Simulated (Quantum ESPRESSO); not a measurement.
# CrB2: which magnetic order is lowest, part 2 of 2

Does CrB2 prefer parallel or opposed moments, or none?

Quantum ESPRESSO 7.5; PBE; plane waves with GBRV 1.5 PBE potentials, no spin-orbit coupling.

So far, absolute magnetization (μB): step 2 (run 1 (ferro +)) 1.39.

**3. Run 2 (antiferro q=(0,1/2,0) +−)**

The cell is doubled to 6 atoms to hold this order. The wavevector q is in fractions of the reciprocal vectors of the crystal's primitive cell, as the cells of these inputs are built from it; moments change sign between cells as cos(2π q·R).

Input file pw.py:

```python
from ase import Atoms
from ase.calculators.espresso import Espresso, EspressoProfile

atoms = Atoms(['Cr', 'Cr', 'B', 'B', 'B', 'B'],
    cell=[[2.97, 0.0, 0.0],
         [-2.97, 5.1441909, 0.0],
         [0.0, 0.0, 3.07]],
    scaled_positions=[[0.0, 0.0, 0.0],
         [0.0, 0.5, 0.0],
         [0.33333333, 0.33333333, 0.5],
         [0.33333333, 0.83333333, 0.5],
         [0.66666667, 0.16666667, 0.5],
         [0.66666667, 0.66666667, 0.5]],
    pbc=True,
    magmoms=[2.5, -2.5, 0.0, 0.0, 0.0, 0.0])
input_data = {
    'control': {'calculation': 'scf', 'prefix': 'pwscf', 'outdir': './tmp', 'disk_io': 'nowf', 'tprnfor': True, 'tstress': True},
    'system': {'ecutwfc': 40.0, 'ecutrho': 280.0, 'nbnd': 29, 'occupations': 'smearing', 'smearing': 'fd', 'degauss': 0.00734986, 'nspin': 2},
    'electrons': {'conv_thr': 1.2e-08, 'electron_maxstep': 150, 'mixing_beta': 0.3},
}
atoms.calc = Espresso(
    profile=EspressoProfile(command='mpirun -n 2 pw.x -nk 2', pseudo_dir='pseudo'),
    pseudopotentials={'Cr': 'cr_pbe_v1.5.uspp.F.UPF', 'B': 'b_pbe_v1.4.uspp.F.UPF'},
    input_data=input_data,
    kpts=(10, 5, 10),
    koffset=(0, 0, 0))
energy = atoms.get_potential_energy(force_consistent=True)
print(f'free energy: {energy:.6f} eV')
print('site moments (muB):', atoms.get_magnetic_moments().round(3))
```

On the command line:

```bash
> OMP_NUM_THREADS=1 python3 pw.py > pw.log
```

Log:

```text
[banner, memory and clock lines left out]
free energy: -5125.546420 eV
site moments (muB): [ 1.282 -1.282  0.008 -0.008 -0.008  0.008]

--- espresso.pwo ---
Program PWSCF v.7.5 starts

Warning: card &CELL ignored
Warning: card &FCP ignored
Warning: card &RISM ignored

     Message from routine setup:
     using ibrav=0 with symmetry is DISCOURAGED, use correct ibrav instead

     bravais-lattice index     =            0
     lattice parameter (alat)  =       5.6125  a.u.
     unit-cell volume          =     316.5254 (a.u.)^3
     number of atoms/cell      =            6
     number of atomic types    =            3
     number of electrons       =        40.00
     number of Kohn-Sham states=           29
     kinetic-energy cutoff     =      40.0000  Ry
     charge density cutoff     =     280.0000  Ry
     scf convergence threshold =      1.2E-08
     mixing beta               =       0.3000
     number of iterations used =            8  plain     mixing
     Exchange-correlation=  SLA  PW   PBX  PBC
                           (   1   4   3   4   0   0   0)

     celldm(1)=   5.612487  celldm(2)=   0.000000  celldm(3)=   0.000000
     celldm(4)=   0.000000  celldm(5)=   0.000000  celldm(6)=   0.000000

     crystal axes: (cart. coord. in units of alat)
               a(1) = (   1.000000   0.000000   0.000000 )
               a(2) = (  -1.000000   1.732051   0.000000 )
               a(3) = (   0.000000   0.000000   1.033670 )

     reciprocal axes: (cart. coord. in units 2 pi/alat)
               b(1) = (  1.000000  0.577350 -0.000000 )
               b(2) = (  0.000000  0.577350  0.000000 )
               b(3) = (  0.000000 -0.000000  0.967427 )

     PseudoPot. # 1 for Cr read from file:
     cr_pbe_v1.5.uspp.F.UPF
     Pseudo is Ultrasoft + core correction, Zval = 14.0

     PseudoPot. # 2 for Cr read from file:
     cr_pbe_v1.5.uspp.F.UPF
     Pseudo is Ultrasoft + core correction, Zval = 14.0

     PseudoPot. # 3 for B  read from file:
     b_pbe_v1.4.uspp.F.UPF
     Pseudo is Ultrasoft + core correction, Zval =  3.0

     atomic species   valence    mass     pseudopotential
     Cr               14.00    51.99610     Cr( 1.00)
     Cr1              14.00    51.99610     Cr( 1.00)
     B                 3.00    10.81000     B ( 1.00)

     Starting magnetic structure
     atomic species   magnetization
     Cr              0.179
     Cr1            -0.179
     B               0.000

      8 Sym. Ops., with inversion, found

   Cartesian axes

     site n.     atom                  positions (alat units)
         1        Cr     tau(   1) = (   0.0000000   0.0000000   0.0000000  )
         2        Cr1    tau(   2) = (  -0.5000000   0.8660254   0.0000000  )
         3        B      tau(   3) = (   0.0000000   0.5773503   0.5168350  )
         4        B      tau(   4) = (  -0.5000000   1.4433757   0.5168350  )
         5        B      tau(   5) = (   0.5000000   0.2886751   0.5168350  )
         6        B      tau(   6) = (  -0.0000000   1.1547005   0.5168350  )

     number of k points=   108  Fermi-Dirac smearing, width (Ry)=  0.0073

     Number of k-points >= 100: set verbosity='high' to print them.

     Dense  grid:    25033 G-vectors     FFT dimensions: (  30,  60,  32)

     Smooth grid:    10819 G-vectors     FFT dimensions: (  24,  45,  24)

     Check: negative core charge=   -0.000006
     Generating pointlists ...
     new r_m :   0.3196 (alat units)  1.7940 (a.u.) for type    1
     new r_m :   0.3196 (alat units)  1.7940 (a.u.) for type    2
     new r_m :   0.2382 (alat units)  1.3367 (a.u.) for type    3

     Initial potential from superposition of free atoms

     starting charge      37.9988, renormalised to      40.0000

     negative rho (up, down):  1.827E-03 1.827E-03
     Starting wfcs are   36 randomized atomic wfcs

     Self-consistent Calculation

     iteration #  1     ecut=    40.00 Ry     beta= 0.30
     Davidson diagonalization with overlap
     ethr =  1.00E-02,  avg # of iterations =  3.3

     negative rho (up, down):  2.316E-03 2.316E-03

     total energy              =    -374.50818961 Ry
     estimated scf accuracy    <       7.79736539 Ry

     total magnetization       =     0.00 Bohr mag/cell
     absolute magnetization    =     1.62 Bohr mag/cell

     iteration #  2     ecut=    40.00 Ry     beta= 0.30
     Davidson diagonalization with overlap
     ethr =  1.00E-02,  avg # of iterations =  3.7

     negative rho (up, down):  1.947E-03 1.947E-03

     total energy              =    -376.07566894 Ry
     estimated scf accuracy    <       3.86566440 Ry

     total magnetization       =     0.00 Bohr mag/cell
     absolute magnetization    =     3.61 Bohr mag/cell

     [... further iterations left out ...]

     iteration # 14     ecut=    40.00 Ry     beta= 0.30
     Davidson diagonalization with overlap
     ethr =  6.26E-10,  avg # of iterations =  2.1

     negative rho (up, down):  1.729E-03 1.729E-03

     total energy              =    -376.72074633 Ry
     estimated scf accuracy    <       0.00000002 Ry

     total magnetization       =     0.00 Bohr mag/cell
     absolute magnetization    =     2.98 Bohr mag/cell

     iteration # 15     ecut=    40.00 Ry     beta= 0.30
     Davidson diagonalization with overlap
     ethr =  5.97E-11,  avg # of iterations =  2.6

     negative rho (up, down):  1.729E-03 1.729E-03

     Magnetic moment per site  (integrated on atomic sphere of radius R)
     atom   1 (R=0.320)  charge= 11.8105  magn=  1.2823
     atom   2 (R=0.320)  charge= 11.8104  magn= -1.2822
     atom   3 (R=0.238)  charge=  1.3357  magn=  0.0078
     atom   4 (R=0.238)  charge=  1.3357  magn= -0.0078
     atom   5 (R=0.238)  charge=  1.3357  magn= -0.0078
     atom   6 (R=0.238)  charge=  1.3357  magn=  0.0078

     End of self-consistent calculation

     Number of k-points >= 100: set verbosity='high' to print the bands.

     the Fermi energy is    16.5311 ev

!    total energy              =    -376.72074637 Ry
     estimated scf accuracy    <          6.3E-09 Ry
     smearing contrib. (-TS)   =      -0.00759323 Ry
     internal energy E=F+TS    =    -376.71315314 Ry

     The total energy is F=E-TS. E is the sum of the following terms:
     one-electron contribution =    -138.60954145 Ry
     hartree contribution      =      91.85725597 Ry
     xc contribution           =     -57.22889972 Ry
     ewald contribution        =    -272.73196794 Ry

     total magnetization       =     0.00 Bohr mag/cell
     absolute magnetization    =     2.98 Bohr mag/cell

     convergence has been achieved in  15 iterations

     negative rho (up, down):  1.729E-03 1.729E-03

     Forces acting on atoms (cartesian axes, Ry/au):

     atom    1 type  1   force =     0.00000000   -0.00000000    0.00000000
     atom    2 type  2   force =     0.00000000    0.00000000    0.00000000
     atom    3 type  3   force =     0.00000000    0.00047537    0.00000000
     atom    4 type  3   force =    -0.00000000    0.00047682    0.00000000
     atom    5 type  3   force =     0.00000000   -0.00047682    0.00000000
     atom    6 type  3   force =     0.00000000   -0.00047537    0.00000000

     Total force =     0.000952     Total SCF correction =     0.000035

     Computing stress (Cartesian axis) and pressure

     negative rho (up, down):  1.729E-03 1.729E-03
          total   stress  (Ry/bohr**3)                   (kbar)     P=      -38.98
  -0.00016658  -0.00000000   0.00000000          -24.50       -0.00        0.00
   0.00000000  -0.00039786   0.00000000            0.00      -58.53        0.00
   0.00000000   0.00000000  -0.00023044            0.00        0.00      -33.90
```

It took 1.7 min on 2 MPI ranks of Arm Neoverse V2, shared host; peak memory 0.43 GiB.

Spin moment in the atom's sphere by atom:

| atom | spin moment in the atom's sphere (μB) |
| --- | --- |
| Cr1 | 1.28 |
| Cr2 | -1.28 |
| B3 | 0.01 |
| B4 | -0.01 |
| B5 | -0.01 |
| B6 | 0.01 |

Read from the output:

| Item | Value |
| --- | --- |
| smearing term TS | 0.1033 eV |
| pressure | -3.898 GPa |
| magnetization | 0 μB |
| absolute magnetization | 2.978 μB |
| final state | antiferromagnetic |

**4. Run 3 (antiferro q=(0,0,1/2) +−)**

The cell is doubled to 6 atoms to hold this order.

Changes to pw.py since step 3:

```diff
@@ -5,10 +5,10 @@
     cell=[[2.97, 0.0, 0.0],
-         [-2.97, 5.1441909, 0.0],
-         [0.0, 0.0, 3.07]],
+         [-1.485, 2.57209545, 0.0],
+         [0.0, 0.0, 6.14]],
     scaled_positions=[[0.0, 0.0, 0.0],
-         [0.0, 0.5, 0.0],
-         [0.33333333, 0.33333333, 0.5],
-         [0.33333333, 0.83333333, 0.5],
-         [0.66666667, 0.16666667, 0.5],
-         [0.66666667, 0.66666667, 0.5]],
+         [0.0, 0.0, 0.5],
+         [0.33333333, 0.66666667, 0.25],
+         [0.33333333, 0.66666667, 0.75],
+         [0.66666667, 0.33333333, 0.25],
+         [0.66666667, 0.33333333, 0.75]],
     pbc=True,
@@ -24,3 +24,3 @@
     input_data=input_data,
-    kpts=(10, 5, 10),
+    kpts=(10, 10, 5),
     koffset=(0, 0, 0))
```

On the command line:

```bash
> OMP_NUM_THREADS=1 python3 pw.py > pw.log
```

Log:

```text
     [... lines left out ...]
free energy: -5125.445050 eV
site moments (muB): [ 1.369 -1.369 -0.    -0.    -0.    -0.   ]
--- espresso.pwo ---
Program PWSCF v.7.5 starts
     [... lines left out ...]
     number of atoms/cell      =            6
     [... lines left out ...]
     number of electrons       =        40.00
     number of Kohn-Sham states=           29
     kinetic-energy cutoff     =      40.0000  Ry
     charge density cutoff     =     280.0000  Ry
     scf convergence threshold =      1.2E-08
     [... lines left out ...]
     24 Sym. Ops., with inversion, found
     [... lines left out ...]
     number of k points=    42  Fermi-Dirac smearing, width (Ry)=  0.0073
     [... lines left out ...]
     iteration # 16     ecut=    40.00 Ry     beta= 0.30
     [... lines left out ...]
     Magnetic moment per site  (integrated on atomic sphere of radius R)
     atom   1 (R=0.320)  charge= 11.8093  magn=  1.3694
     atom   2 (R=0.320)  charge= 11.8092  magn= -1.3691
     atom   3 (R=0.238)  charge=  1.3377  magn= -0.0000
     atom   4 (R=0.238)  charge=  1.3377  magn= -0.0000
     atom   5 (R=0.238)  charge=  1.3377  magn= -0.0000
     atom   6 (R=0.238)  charge=  1.3377  magn= -0.0000
     [... lines left out ...]
     the Fermi energy is    16.4550 ev
!    total energy              =    -376.71329581 Ry
     estimated scf accuracy    <       0.00000001 Ry
     smearing contrib. (-TS)   =      -0.01217852 Ry
     [... lines left out ...]
     total magnetization       =     0.00 Bohr mag/cell
     absolute magnetization    =     3.23 Bohr mag/cell
     convergence has been achieved in  16 iterations
     [... lines left out ...]
     Total force =     0.000007     Total SCF correction =     0.000137
     [... lines left out ...]
          total   stress  (Ry/bohr**3)                   (kbar)     P=      -28.18
     [... lines left out ...]
```

It took 45 s on 2 MPI ranks; peak memory 0.31 GiB; 89 s of CPU time.

Spin moment in the atom's sphere by atom:

| atom | spin moment in the atom's sphere (μB) |
| --- | --- |
| Cr1 | 1.37 |
| Cr2 | -1.37 |
| B3 | 0.00 |
| B4 | 0.00 |
| B5 | 0.00 |
| B6 | 0.00 |

Numbers from this step:

```
smearing term TS       : 0.1657 eV
pressure               : -2.818 GPa
magnetization          : 0 μB
absolute magnetization : 3.234 μB
final state            : antiferromagnetic
```

**5. Run 4, typed as antiferro q=(0,1/2,1/2) +−**

This order needs a doubled cell of 6 atoms.

Changes to pw.py since step 4:

```diff
@@ -5,10 +5,10 @@
     cell=[[2.97, 0.0, 0.0],
-         [-1.485, 2.57209545, 0.0],
-         [0.0, 0.0, 6.14]],
+         [-2.97, 5.1441909, 0.0],
+         [-1.485, 2.57209545, 3.07]],
     scaled_positions=[[0.0, 0.0, 0.0],
-         [0.0, 0.0, 0.5],
-         [0.33333333, 0.66666667, 0.25],
-         [0.33333333, 0.66666667, 0.75],
-         [0.66666667, 0.33333333, 0.25],
-         [0.66666667, 0.33333333, 0.75]],
+         [0.0, 0.5, 0.0],
+         [0.33333333, 0.08333333, 0.5],
+         [0.33333333, 0.58333333, 0.5],
+         [0.66666667, 0.91666667, 0.5],
+         [0.66666667, 0.41666667, 0.5]],
     pbc=True,
@@ -24,3 +24,3 @@
     input_data=input_data,
-    kpts=(10, 10, 5),
+    kpts=(10, 5, 10),
     koffset=(0, 0, 0))
```

On the command line:

```bash
> OMP_NUM_THREADS=1 python3 pw.py > pw.log
```

Log:

```text
     [... lines left out ...]
free energy: -5125.457402 eV
site moments (muB): [ 1.327 -1.327  0.    -0.     0.    -0.   ]
--- espresso.pwo ---
Program PWSCF v.7.5 starts
     [... lines left out ...]
     number of atoms/cell      =            6
     [... lines left out ...]
     number of electrons       =        40.00
     number of Kohn-Sham states=           29
     kinetic-energy cutoff     =      40.0000  Ry
     charge density cutoff     =     280.0000  Ry
     scf convergence threshold =      1.2E-08
     [... lines left out ...]
      8 Sym. Ops., with inversion, found
     [... lines left out ...]
     number of k points=    93  Fermi-Dirac smearing, width (Ry)=  0.0073
     [... lines left out ...]
     iteration # 17     ecut=    40.00 Ry     beta= 0.30
     [... lines left out ...]
     Magnetic moment per site  (integrated on atomic sphere of radius R)
     atom   1 (R=0.320)  charge= 11.8097  magn=  1.3266
     atom   2 (R=0.320)  charge= 11.8097  magn= -1.3267
     atom   3 (R=0.238)  charge=  1.3353  magn=  0.0000
     atom   4 (R=0.238)  charge=  1.3353  magn= -0.0000
     atom   5 (R=0.238)  charge=  1.3353  magn=  0.0000
     atom   6 (R=0.238)  charge=  1.3353  magn= -0.0000
     [... lines left out ...]
     the Fermi energy is    16.5982 ev
!    total energy              =    -376.71420370 Ry
     estimated scf accuracy    <          2.6E-09 Ry
     smearing contrib. (-TS)   =      -0.00894781 Ry
     [... lines left out ...]
     total magnetization       =    -0.00 Bohr mag/cell
     absolute magnetization    =     3.09 Bohr mag/cell
     convergence has been achieved in  17 iterations
     [... lines left out ...]
     Total force =     0.006195     Total SCF correction =     0.000014
     [... lines left out ...]
          total   stress  (Ry/bohr**3)                   (kbar)     P=      -31.74
     [... lines left out ...]
```

It took 2.2 min on 2 MPI ranks; peak memory 0.36 GiB; 4.4 min of CPU time.

This step gave:

- smearing term TS: 0.1217 eV
- pressure: -3.174 GPa
- magnetization: 0 μB
- absolute magnetization: 3.093 μB
- final state: antiferromagnetic
- largest moment: 1.327 μB

**6. Run 5 (no spin polarisation)**

Input file pw.py:

```python
from ase import Atoms
from ase.calculators.espresso import Espresso, EspressoProfile

atoms = Atoms(['Cr', 'B', 'B'],
    cell=[[2.97, 0.0, 0.0],
         [-1.485, 2.57209545, 0.0],
         [0.0, 0.0, 3.07]],
    scaled_positions=[[0.0, 0.0, 0.0],
         [0.33333333, 0.66666667, 0.5],
         [0.66666667, 0.33333333, 0.5]],
    pbc=True)
input_data = {
    'control': {'calculation': 'scf', 'prefix': 'pwscf', 'outdir': './tmp', 'disk_io': 'nowf', 'tprnfor': True, 'tstress': True},
    'system': {'ecutwfc': 40.0, 'ecutrho': 280.0, 'nbnd': 17, 'occupations': 'smearing', 'smearing': 'fd', 'degauss': 0.00734986},
    'electrons': {'conv_thr': 6e-09, 'electron_maxstep': 150, 'mixing_beta': 0.3},
}
atoms.calc = Espresso(
    profile=EspressoProfile(command='mpirun -n 2 pw.x -nk 2', pseudo_dir='pseudo'),
    pseudopotentials={'Cr': 'cr_pbe_v1.5.uspp.F.UPF', 'B': 'b_pbe_v1.4.uspp.F.UPF'},
    input_data=input_data,
    kpts=(10, 10, 10),
    koffset=(0, 0, 0))
energy = atoms.get_potential_energy(force_consistent=True)
print(f'free energy: {energy:.6f} eV')
```

On the command line:

```bash
> OMP_NUM_THREADS=1 python3 pw.py > pw.log
```

Log:

```text
     [... lines left out ...]
free energy: -2562.666807 eV
--- espresso.pwo ---
Program PWSCF v.7.5 starts
     [... lines left out ...]
     number of atoms/cell      =            3
     [... lines left out ...]
     number of electrons       =        20.00
     number of Kohn-Sham states=           17
     kinetic-energy cutoff     =      40.0000  Ry
     charge density cutoff     =     280.0000  Ry
     scf convergence threshold =      6.0E-09
     [... lines left out ...]
     24 Sym. Ops., with inversion, found
     [... lines left out ...]
     number of k points=    84  Fermi-Dirac smearing, width (Ry)=  0.0073
     [... lines left out ...]
     iteration # 12     ecut=    40.00 Ry     beta= 0.30
     [... lines left out ...]
     the Fermi energy is    16.6309 ev
!    total energy              =    -188.35255272 Ry
     estimated scf accuracy    <          5.1E-10 Ry
     smearing contrib. (-TS)   =      -0.00656457 Ry
     [... lines left out ...]
     convergence has been achieved in  12 iterations
     [... lines left out ...]
     Total force =     0.000000     Total SCF correction =     0.000000
     [... lines left out ...]
          total   stress  (Ry/bohr**3)                   (kbar)     P=      -85.95
     [... lines left out ...]
```

The job ended after 11 s (2 MPI ranks; peak memory 0.23 GiB).

This step gave:

```
smearing term TS : 0.08932 eV
pressure         : -8.595 GPa
final state      : non-magnetic (no spin polarisation)
```

**7. A faulty input**

One input was spoiled on purpose, to see how the program answers.

Input file pw.in:

```
&CONTROL
  calculation = 'scf'
  prefix = 'pwscf'
  outdir = './tmp'
  pseudo_dir = './pseudo'
  disk_io = 'nowf'
  tprnfor = .true.
  tstress = .true.
/
&SYSTEM
  ibrav = 0
  nat = 3
  ntyp = 2
  ecutwfc = 40
  ecutrho = 280
  nbnd = 18
  occupations = 'smearing'
  smearing = 'fd'
  nspin = 2
  starting_magnetization(1) = 0.1786
  starting_magnetization(2) = 0
/
&ELECTRONS
  conv_thr = 6d-09
  electron_maxstep = 60
  mixing_beta = 0.3
/
ATOMIC_SPECIES
Cr     51.9961 cr_pbe_v1.5.uspp.F.UPF
B      10.8100 b_pbe_v1.4.uspp.F.UPF
CELL_PARAMETERS angstrom
   2.9700000000    0.0000000000    0.0000000000
  -1.4850000000    2.5720954492    0.0000000000
   0.0000000000    0.0000000000    3.0700000000
ATOMIC_POSITIONS crystal
Cr      0.0000000000    0.0000000000    0.0000000000
B       0.3333333333    0.6666666667    0.5000000000
B       0.6666666667    0.3333333333    0.5000000000
K_POINTS automatic
10 10 10 0 0 0
```

On the command line:

```bash
> OMP_NUM_THREADS=1 mpirun -n 2 pw.x -nk 2 -in pw.in > pw.out
```

Log:

```text
     [... lines left out ...]
Program PWSCF v.7.5 starts
     Error in routine  set_occupations (1):
      smearing requires a value for gaussian broadening (degauss)
 %%%%%%%%%%%%%%%%%%%%%%%%%%%%%%%%%%%%%%%%%%%%%%%%%%%%%%%%%%%%%%%%%%%%%%%%%%%%%%
     stopping ...
```

Elapsed: 0.56 s, on 2 MPI ranks; peak memory 0.05 GiB.

The input was rejected at the start.

The program's message: “set_occupations (1): smearing requires a value for gaussian broadening (degauss)”

The fault put into the input: smearing without a width.

**8. Ranking**

An order is kept where moments of 0.15 μB or more survive with the typed signs; meshes match where a doubled cell samples the same k points as the first cell.

Orders:

| start | final state | typed order kept | energy over the lowest (meV a seeded atom) | largest site moment (μB) | net moment (μB a cell of the first run) | mesh matched | CPU time (s) |
| --- | --- | --- | --- | --- | --- | --- | --- |
| ferro + | ferromagnetic | yes | 35.84 | 1.224 | 1.286 | yes | 38.98 |
| antiferro q=(0,1/2,0) +- | antiferromagnetic | yes | 0 | 1.282 | 0 | yes | 206.1 |
| antiferro q=(0,0,1/2) +- | antiferromagnetic | yes | 50.69 | 1.369 | 0 | yes | 89.19 |
| antiferro q=(0,1/2,1/2) +- | antiferromagnetic | yes | 44.51 | 1.327 | 0 | yes | 262.1 |
| no spin polarisation | non-magnetic | - | 106.4 | 0 | 0 | yes | 19.27 |

**9. Results**

```json
{
 "lowest state found": "antiferromagnetic (from antiferro q=(0,1/2,0) +-)",
 "largest site moment": "1.28 μB",
 "next state with moments": "ferromagnetic, 35.8 meV a seeded atom higher",
 "state without moments": "106 meV a seeded atom higher"
}
```

What this shows: The smearing terms TS of the orders run from 52 to 83 meV a seeded atom, so the differences would change at a smaller width: an order with a larger TS is lowered more by the smearing. This is the lowest of 5 collinear or spinless starts, no proof of the ground state. Energies are free energies at an electronic temperature of 1160 K, which lowers moments and differences where the moments are itinerant.

[Logs and program files are shortened in this print: banners, set-up blocks, solver, clock and traceback lines can be left out without a mark of their own.]

[Logs are printed without paths, hosts, clocks, repeated set-up lines and the standing remarks that a program may print on its own settings, such as how far it seeks lower states.]

[Hosts, paths, dates, database ids (printed as entryN), source tags and the programs' standing remarks are cut or masked in the printed files.]

[Where a cell is said to come from a database of computed structures, the database is the Materials Project.]
